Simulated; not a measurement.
# Charge state 0 of V_O (site 2) in LiLaO2 (P2_1/c)

Aim: the structure, spin and electronic states of V_O (site 2) in LiLaO2 (P2_1/c) with charge 0. The model is a cell of 64 host atoms with 1 O taken out.

Method: plane-wave PAW DFT, PBEsol; relaxation and single points of a defect supercell.

**1. The starting structure**

The cell holds 63 atoms: 16 Li, 16 La and 31 O. Cell: a = 10.981 Å, b = 9.563 Å, c = 10.981 Å, α = 111.2°, β = 111.8°, γ = 111.1°. It derives from LiLaO2 (space group P2_1/c). Nearest the centre at fractional (0.388, 0.303, 0.175): Li14 at 2.13 Å, Li1 at 2.13 Å, La18 at 2.46 Å, La29 at 2.48 Å, La28 at 2.53 Å, La21 at 2.54 Å, O33 at 2.92 Å, O36 at 2.92 Å.

The host's dielectric constants go in as inputs: (4.50, 4.58, 4.51) for the electrons alone, principal values (19.87, 20.07, 24.42) with the ions, from a response run on this crystal (DFPT, PBEsol) at that run's own cell.

The cell's shortest repeat is 9.6 Å.

**2. Relaxation, PBEsol**

Each atom starts 0.05 Å or so off its site in a random direction. Forces are taken at one point at (¼, ¼, ¼).

File q0.relax/input.yaml:

```yaml
crystal:
  lattice:
    - [-7.10172383, 6.15869257, 5.67639954]
    - [4.55785073, -6.15869257, 5.72242795]
    - [7.10172383, 6.15869257, -5.67639954]
  atoms:
    - { symbol: Li, position: [0.33570452, 0.3238903, 0.34722589] }
    - { symbol: Li, position: [0.33570452, 0.8238903, 0.84722589] }
    - { symbol: Li, position: [0.83570452, 0.3238903, 0.84722589] }
    - { symbol: Li, position: [0.83570452, 0.8238903, 0.34722589] }
    - { symbol: Li, position: [0.02333559, 0.4261097, 0.26181421] }
    - { symbol: Li, position: [0.02333559, 0.9261097, 0.76181421] }
    - { symbol: Li, position: [0.52333559, 0.4261097, 0.76181421] }
    - { symbol: Li, position: [0.52333559, 0.9261097, 0.26181421] }
    - { symbol: Li, position: [0.16429548, 0.1761097, 0.65277411] }
    - { symbol: Li, position: [0.16429548, 0.6761097, 0.15277411] }
    - { symbol: Li, position: [0.66429548, 0.1761097, 0.15277411] }
    - { symbol: Li, position: [0.66429548, 0.6761097, 0.65277411] }
    - { symbol: Li, position: [0.47666441, 0.0738903, 0.73818579] }
    - { symbol: Li, position: [0.47666441, 0.5738903, 0.23818579] }
    - { symbol: Li, position: [0.97666441, 0.0738903, 0.23818579] }
    - { symbol: Li, position: [0.97666441, 0.5738903, 0.73818579] }
    - { symbol: La, position: [0.31346854, 0.49787746, 0.61403179] }
    - { symbol: La, position: [0.31346854, 0.99787746, 0.11403179] }
    - { symbol: La, position: [0.81346854, 0.49787746, 0.11403179] }
    - { symbol: La, position: [0.81346854, 0.99787746, 0.61403179] }
    - { symbol: La, position: [0.11615433, 0.25212254, 0.06559107] }
    - { symbol: La, position: [0.11615433, 0.75212254, 0.56559107] }
    - { symbol: La, position: [0.61615433, 0.25212254, 0.56559107] }
    - { symbol: La, position: [0.61615433, 0.75212254, 0.06559107] }
    - { symbol: La, position: [0.18653146, 0.00212254, 0.38596821] }
    - { symbol: La, position: [0.18653146, 0.50212254, 0.88596821] }
    - { symbol: La, position: [0.68653146, 0.00212254, 0.88596821] }
    - { symbol: La, position: [0.68653146, 0.50212254, 0.38596821] }
    - { symbol: La, position: [0.38384567, 0.24787746, 0.93440893] }
    - { symbol: La, position: [0.38384567, 0.74787746, 0.43440893] }
    - { symbol: La, position: [0.88384567, 0.24787746, 0.43440893] }
    - { symbol: La, position: [0.88384567, 0.74787746, 0.93440893] }
    - { symbol: O, position: [0.12729314, 0.05250471, 0.16469353] }
    - { symbol: O, position: [0.12729314, 0.55250471, 0.66469353] }
    - { symbol: O, position: [0.62729314, 0.05250471, 0.66469353] }
    - { symbol: O, position: [0.62729314, 0.55250471, 0.16469353] }
    - { symbol: O, position: [0.11218881, 0.19749529, 0.82478842] }
    - { symbol: O, position: [0.11218881, 0.69749529, 0.32478842] }
    - { symbol: O, position: [0.61218881, 0.19749529, 0.32478842] }
    - { symbol: O, position: [0.61218881, 0.69749529, 0.82478842] }
    - { symbol: O, position: [0.37270686, 0.44749529, 0.83530647] }
    - { symbol: O, position: [0.37270686, 0.94749529, 0.33530647] }
    - { symbol: O, position: [0.87270686, 0.44749529, 0.33530647] }
    - { symbol: O, position: [0.87270686, 0.94749529, 0.83530647] }
    - { symbol: O, position: [0.38781119, 0.80250471, 0.67521158] }
    - { symbol: O, position: [0.88781119, 0.30250471, 0.67521158] }
    - { symbol: O, position: [0.88781119, 0.80250471, 0.17521158] }
    - { symbol: O, position: [0.08328271, 0.18499896, 0.47130777] }
    - { symbol: O, position: [0.08328271, 0.68499896, 0.97130777] }
    - { symbol: O, position: [0.58328271, 0.18499896, 0.97130777] }
    - { symbol: O, position: [0.58328271, 0.68499896, 0.47130777] }
    - { symbol: O, position: [0.28630881, 0.06500104, 0.64828375] }
    - { symbol: O, position: [0.28630881, 0.56500104, 0.14828375] }
    - { symbol: O, position: [0.78630881, 0.06500104, 0.14828375] }
    - { symbol: O, position: [0.78630881, 0.56500104, 0.64828375] }
    - { symbol: O, position: [0.41671729, 0.31500104, 0.52869223] }
    - { symbol: O, position: [0.41671729, 0.81500104, 0.02869223] }
    - { symbol: O, position: [0.91671729, 0.31500104, 0.02869223] }
    - { symbol: O, position: [0.91671729, 0.81500104, 0.52869223] }
    - { symbol: O, position: [0.21369119, 0.43499896, 0.35171625] }
    - { symbol: O, position: [0.21369119, 0.93499896, 0.85171625] }
    - { symbol: O, position: [0.71369119, 0.43499896, 0.85171625] }
    - { symbol: O, position: [0.71369119, 0.93499896, 0.35171625] }
  host:
    repeats: [1, 1, 1]
    atoms:
      - { symbol: Li, position: [0.33570452, 0.3238903, 0.34722589] }
      - { symbol: Li, position: [0.33570452, 0.8238903, 0.84722589] }
      # ... 62 more atoms of the perfect host
basis:
  ecutwfc: 420
  xc_grid: 2
hamiltonian:
  xc: pbesol
kpoints:
  mp_grid: { grid: [1, 1, 1], shift: [0.25, 0.25, 0.25] }
scf:
  occupations: { method: fixed }
  max_iter: 80
output:
  forces: true
  charged_corrections:
    epsilon: [4.5, 4.58, 4.51]
    static_epsilon: [[20.94, 0.0, 1.74], [0.0, 19.87, 0.0], [1.74, 0.0, 23.55]]
    defect_position: [0.387811, 0.302505, 0.175212]
relax:
  f_tol: 0.02
  max_steps: 80
  random_displacement: { amplitude: 0.05, seed: 8610 }
checkpoint:
  write: "../q0.relax.run"
  compress: false
  write_wavefunctions: true
  write_every: 100000
```

The run is started by

```bash
$ dft run input.yaml --threads 4 --pin off --max-ram 7536MiB --backend cpu --events-out ev --progress --plain --runs-dir out
```

Numbers of over 12 decimals in the logs are rounded to 6 here.

Output:

```text
[... repeated set-up lines and file paths are left out, and long positions are rounded to six places ...]
Engine: dft, x86_64-unknown-linux-gnu
Pseudopotentials: kind: paw
Pseudopotential: Li, paw, valence charge 3, recommended cutoff 420 eV (normal), Li.paw
Pseudopotential: La, paw, valence charge 11, recommended cutoff 420 eV (normal), La.paw
Pseudopotential: O, paw, valence charge 6, recommended cutoff 420 eV (normal), O.paw
Functional definition: PBEsol
  exchange = pbesol_x
  correlation = pbesol_c
Crystal: 63 atoms, lattice volume = 819.245 Å³
Basis set: ecut = 420 eV, 16015 PW (Γ), exchange–correlation on 150×128×150 points (8 copies of the dense FFT grid, shifted against one another)
Bands: 268, of which v1, the nominal top of the filled ones, is band 205 counted from 1 (204 counted from 0)
Symmetry: 1 space group operations
k-points: 1
Non-local potential: Li, projectors of the file, l = 0: 3, l = 1: 2, l = 2: 1
Non-local potential: La, projectors of the file, l = 0: 3, l = 1: 2, l = 2: 2, l = 3: 3
Non-local potential: O, projectors of the file, l = 0: 2, l = 1: 2, l = 2: 1
PAW form: soft (Blöchl's): semilocal exchange-correlation on the pseudo side does not see the compensation charge
PAW frozen core: La, regenerated for the run's functional, and the local potential with it (the file was generated under x = pbe(κ = 0.804, μ = 0.219515), c = pbe(β = 0.066725))
PAW frozen core: O, regenerated for the run's functional, and the local potential with it (the file was generated under x = pbe(κ = 0.804, μ = 0.219515), c = pbe(β = 0.066725))
PAW one-centre angular grid: Li, 110 points (default); XC on 64 Gauss nodes
PAW one-centre angular grid: La, 590 points (default); XC on 64 Gauss nodes
PAW one-centre angular grid: O, 110 points (default); XC on 64 Gauss nodes
Initial density: superposition of atomic densities (neutral atoms: chi_scale 0, normalization atom), corrected by the library's trained network
Initial wavefunctions: pseudopotential atomic-orbital guess
Functional: x = pbesol(κ = 0.804, μ = 0.123457), c = pbesol(β = 0.046)
SCF iter   1: F=—  HF=-119311.517520 eV  |F-HF|=—  |Δ(HF+E_count)|=         —  Δρ=1.63e-2  dr2=2.55e0  ethr=1.77e-3  ⟨swp⟩=4.0  Hψ=811  notcnv=0  defer=59
preconditioner: auto → Resta (q_TF=auto, 2.431 Å⁻¹)  ε∞=5.0  [insulator: Δε(μ)=1.332 eV  Ē_g=12.053 eV  n_scr=194 (ndim 8)  ℏωp=24.1 eV  f_vac=0.000  ε∞_Penn≈5.0]
SCF iter   2: F=—  HF=-119311.017696 eV  |F-HF|=—  |Δ(HF+E_count)|=   5.00e-1  Δρ=6.33e-3  dr2=3.60e-1  ethr=6.22e-4  ⟨swp⟩=3.0  Hψ=434  notcnv=0  defer=61
SCF iter   3: F=—  HF=-119310.948475 eV  |F-HF|=—  |Δ(HF+E_count)|=   6.92e-2  Δρ=2.27e-3  dr2=1.10e-1  ethr=8.78e-5  ⟨swp⟩=3.0  Hψ=311  notcnv=0  defer=61
SCF iter   4: F=—  HF=-119310.916526 eV  |F-HF|=—  |Δ(HF+E_count)|=   3.19e-2  Δρ=7.04e-4  dr2=7.69e-3  ethr=2.67e-5  ⟨swp⟩=5.0  Hψ=423  notcnv=0  defer=61
SCF iter   5: F=—  HF=-119310.914890 eV  |F-HF|=—  |Δ(HF+E_count)|=   1.64e-3  Δρ=5.09e-4  dr2=1.98e-3  ethr=1.88e-6  ⟨swp⟩=3.0  Hψ=424  notcnv=0  defer=61
SCF iter   6: F=—  HF=-119310.914506 eV  |F-HF|=—  |Δ(HF+E_count)|=   3.84e-4  Δρ=7.67e-5  dr2=6.45e-5  ethr=4.82e-7  ⟨swp⟩=2.0  Hψ=357  notcnv=0  defer=61
SCF iter   7: F=-119310.914515 eV  HF=-119310.914515 eV  |F-HF|=8.44e-7  |Δ(HF+E_count)|=   9.29e-6  Δρ=2.80e-5  dr2=9.15e-6  ethr=2.44e-9  ⟨swp⟩=6.0  Hψ=882  notcnv=0
SCF 1 converged in 7 iterations: F = -119310.914515 eV  dr2 = 9.15e-6
  greatest PAW one-centre occupation: 1.000 electrons in one spin orbital (limit 2), on the Li atom at site 12 (counted from 0), in its partial waves of l = 0
relax step   1: F+E_penalty+E_count = -119310.91451451 eV  Δ(F+E_penalty+E_count) = +0.000e0 eV  max|allowed force component| = 1.144e0 eV/Å  Δτ_max = 0.0000 Å  (7 SCF iters, dr2 threshold 1.00e-5 eV, accepted)
[... the SCF cycles and remarks between the steps are left out from here to the last step ...]
relax step   2: F+E_penalty+E_count = -119310.61008896 eV  Δ(F+E_penalty+E_count) = +3.044e-1 eV  max|allowed force component| = 2.249e0 eV/Å  Δτ_max = 0.1995 Å  (7 SCF iters, dr2 threshold 8.17e-5 eV, rejected (line search))
relax step   3: F+E_penalty+E_count = -119311.61754940 eV  Δ(F+E_penalty+E_count) = -7.030e-1 eV  max|allowed force component| = 4.168e-1 eV/Å  Δτ_max = 0.0997 Å  (10 SCF iters, accepted)
relax step   4: F+E_penalty+E_count = -119311.75177757 eV  Δ(F+E_penalty+E_count) = -1.342e-1 eV  max|allowed force component| = 1.208e-1 eV/Å  Δτ_max = 0.0755 Å  (7 SCF iters, dr2 threshold 1.09e-5 eV, accepted)
relax step   5: F+E_penalty+E_count = -119311.76286352 eV  Δ(F+E_penalty+E_count) = -1.109e-2 eV  max|allowed force component| = 8.059e-2 eV/Å  Δτ_max = 0.0259 Å  (7 SCF iters, dr2 threshold 1.22e-6 eV, accepted)
relax step   6: F+E_penalty+E_count = -119311.76672617 eV  Δ(F+E_penalty+E_count) = -3.863e-3 eV  max|allowed force component| = 2.233e-2 eV/Å  Δτ_max = 0.0117 Å  (6 SCF iters, dr2 threshold 5.45e-7 eV, accepted)
SCF iter   1: F=—  HF=-119311.767724 eV  |F-HF|=—  |Δ(HF+E_count)|=         —  Δρ=2.83e-4  dr2=6.10e-4  ethr=2.18e-6  ⟨swp⟩=4.0  Hψ=430  notcnv=0  defer=61
SCF iter   2: F=—  HF=-119311.767650 eV  |F-HF|=—  |Δ(HF+E_count)|=   7.40e-5  Δρ=1.47e-4  dr2=1.69e-4  ethr=1.49e-7  ⟨swp⟩=3.0  Hψ=468  notcnv=0  defer=57
SCF iter   3: F=—  HF=-119311.767627 eV  |F-HF|=—  |Δ(HF+E_count)|=   2.26e-5  Δρ=8.86e-5  dr2=6.83e-5  ethr=4.12e-8  ⟨swp⟩=2.0  Hψ=405  notcnv=0  defer=55
SCF iter   4: F=—  HF=-119311.767634 eV  |F-HF|=—  |Δ(HF+E_count)|=   6.81e-6  Δρ=1.58e-5  dr2=2.94e-6  ethr=1.67e-8  ⟨swp⟩=2.0  Hψ=307  notcnv=0  defer=55
SCF iter   5: F=—  HF=-119311.767634 eV  |F-HF|=—  |Δ(HF+E_count)|=   6.81e-8  Δρ=5.09e-6  dr2=2.24e-7  ethr=7.18e-10  ⟨swp⟩=2.0  Hψ=417  notcnv=0  defer=55
SCF iter   6: F=—  HF=-119311.767634 eV  |F-HF|=—  |Δ(HF+E_count)|=   8.55e-8  Δρ=4.88e-6  dr2=1.69e-7  ethr=2.44e-11  ⟨swp⟩=5.0  Hψ=887  notcnv=0
SCF iter   7: F=-119311.767634 eV  HF=-119311.767634 eV  |F-HF|=4.07e-10  |Δ(HF+E_count)|=   2.70e-8  Δρ=8.77e-7  dr2=5.90e-9  ethr=2.44e-11  ⟨swp⟩=2.0  Hψ=808  notcnv=0
SCF 7 converged in 7 iterations: F = -119311.767634 eV  dr2 = 5.90e-9
relax step   7: F+E_penalty+E_count = -119311.76763428 eV  Δ(F+E_penalty+E_count) = -9.081e-4 eV  max|allowed force component| = 1.276e-2 eV/Å  Δτ_max = 0.0095 Å  (7 SCF iters, accepted)
NSCF: frozen V_eff on 1 k-points
the band table was solved once a step of the walk had ended and its energy, with any forces and stress, was formed, with the checks that follow a solve (1385 applications of the Hamiltonian). They found nothing against the state; [...]
SCF converged after 7 iterations
Free energy (F): -119311.767634 eV
Harris-Foulkes:  -119311.767634 eV  (|F-HF|=4.07e-10)
Internal energy: -119311.767634 eV  (E = F + TS)
E sigma→0 (E₀):  -119311.767634 eV
Fermi energy:    11.633324 eV
--- Per-component energies (eV) ---
  E_band       = -1315.965527
  E_kinetic    = 8897.518378
  E_local      = -16192.062975  (includes V_loc(G=0)·N_el)
  E_nonlocal   = 2537.322864
  E_hartree    = 5658.993607
  E_xc         = -4686.088772
  E_vxc        = -5532.727891  (∫ρ·V_xc dr)
  E_paw        = -90303.884776  (= ΣΔE_a)
  E_vpaw       = -2344.077972  (= ΣTr[D̂ρ^β])
  E_aug_tail   = 0.074979  (compensation charges beyond the density's cutoff)
  E_ewald      = -25227.447015
  E_core_change = 3.806076  (= ΣΔE_core)
  E_smearing   = -0.000000  (= −TS)
  E_closure    = 0.000000  (closes the sum)
  Σ components = -119311.767634   (vs F -119311.767634, Δ=0.00e0)
--- Forces (eV/Å), atoms counted from 1 ---
  atom   1  Li    -0.00112662    -0.00429962     0.00237577
  atom   2  Li    -0.00315730     0.00001704     0.00111313
  [... 11 atoms left out ...]
  atom  14  Li     0.00384876    -0.00212654     0.01276264
  [... 3 atoms left out ...]
  atom  18  La     0.00070683     0.00178225     0.00265097
  [... 2 atoms left out ...]
  atom  21  La     0.00388129     0.00528640    -0.00023749
  [... 6 atoms left out ...]
  atom  28  La    -0.00347355    -0.00495084     0.00463606
  atom  29  La     0.00340332    -0.00205091    -0.00299417
  [... 3 atoms left out ...]
  atom  33  O     -0.00064111    -0.00706913     0.00080477
  [... 2 atoms left out ...]
  atom  36  O     -0.00215210     0.00349924    -0.00155542
  [... 14 atoms left out ...]
  atom  51  O      0.00186103    -0.00008336    -0.00738460
  [... 9 atoms left out ...]
  atom  61  O     -0.00196932    -0.00297929     0.00185134
  [... 2 atoms left out ...]
  max |Σ_I F_I| component: 1.67e-5 eV/Å
--- Band table (eV) ---
  k-point 0: bands = ["-34.1006", "-34.0930", "-34.0857", "-34.0779", [... 260 left out ...] "13.9375", "13.9460", "13.9525", "13.9600"]
--- Relaxed structure (7 steps of the walk, 6 accepted, 0 SCFs on fresh bases) ---
  F+E_penalty+E_count = -119311.76763428 eV   max|allowed force component| = 1.276e-2 eV/Å
  atoms:
    - { symbol: Li, position: [0.326513, 0.314019, 0.348697] }
    - { symbol: Li, position: [0.337521, 0.825118, 0.847638] }
    [... 11 atoms left out ...]
    - { symbol: Li, position: [0.490743, 0.595629, 0.244340] }
    [... 3 atoms left out ...]
    - { symbol: La, position: [0.311982, 0.988876, 0.111707] }
    [... 2 atoms left out ...]
    - { symbol: La, position: [0.113201, 0.251238, 0.065328] }
    [... 6 atoms left out ...]
    - { symbol: La, position: [0.694969, 0.507607, 0.393380] }
    - { symbol: La, position: [0.387360, 0.250011, 0.932166] }
    [... 3 atoms left out ...]
    - { symbol: O, position: [0.130509, 0.054982, 0.165236] }
    [... 2 atoms left out ...]
    - { symbol: O, position: [0.623924, 0.549236, 0.164031] }
    [... 14 atoms left out ...]
    - { symbol: O, position: [0.588811, 0.691077, 0.473664] }
    [... 9 atoms left out ...]
    - { symbol: O, position: [0.215294, 0.936558, 0.854201] }
    [... 2 atoms left out ...]
```

Run time: 84 s. Hardware: 4 threads of Intel Xeon Platinum 8259CL at 2.50GHz (Skylake/Cascade Lake), shared host; peak memory 1.6 GiB.

Relaxation path:

```csv
step,energy less that of the first step (eV),largest force component (eV/Å)
1,0.0000,1.1436
2,0.3044,2.2492
3,-0.7030,0.4168
4,-0.8373,0.1208
5,-0.8483,0.0806
6,-0.8522,0.0223
7,-0.8531,0.0128
```

Relaxation step 2 was tried and not accepted.

The atoms that moved most (Å, from the sites as typed, ahead of the random displacement, the mean shift of all atoms taken out):

```csv
atom,dx,dy,dz,length
Li14,0.043,-0.011,0.172,0.178
Li1,0.031,0.012,-0.114,0.119
Li9,-0.020,-0.013,-0.080,0.083
La28,0.018,0.062,0.040,0.076
La18,-0.047,0.030,-0.044,0.071
O59,0.007,-0.010,0.067,0.068
Li6,0.017,0.004,0.060,0.063
O56,0.027,0.018,-0.051,0.060
```

The largest force component ends at 0.0128 eV/Å, within the tolerance of 0.02 eV/Å. The energy fell by 0.85 eV, counted from the randomly displaced start.

The atoms nearest to the centre after the run:

```csv
atom,distance (Å)
Li1,2.224
Li14,2.292
La29,2.528
La18,2.536
La21,2.568
La28,2.608
O36,2.889
O33,2.892
```

(Part 1 of 2 ends here.)

[Logs are printed without paths, hosts, clocks, repeated set-up lines and the standing remarks that a program may print on its own settings, such as how far it seeks lower states.]

[Hosts, paths, dates, database ids (printed as entryN), source tags and the programs' standing remarks are cut or masked in the printed files.]

[A defect's name tells the site on which it was built; relaxed atoms can leave that site.]

[For some hosts the program warned that the k-mesh of the response run may be too coarse for force constants and the static dielectric constant; such warnings are not shown here.]
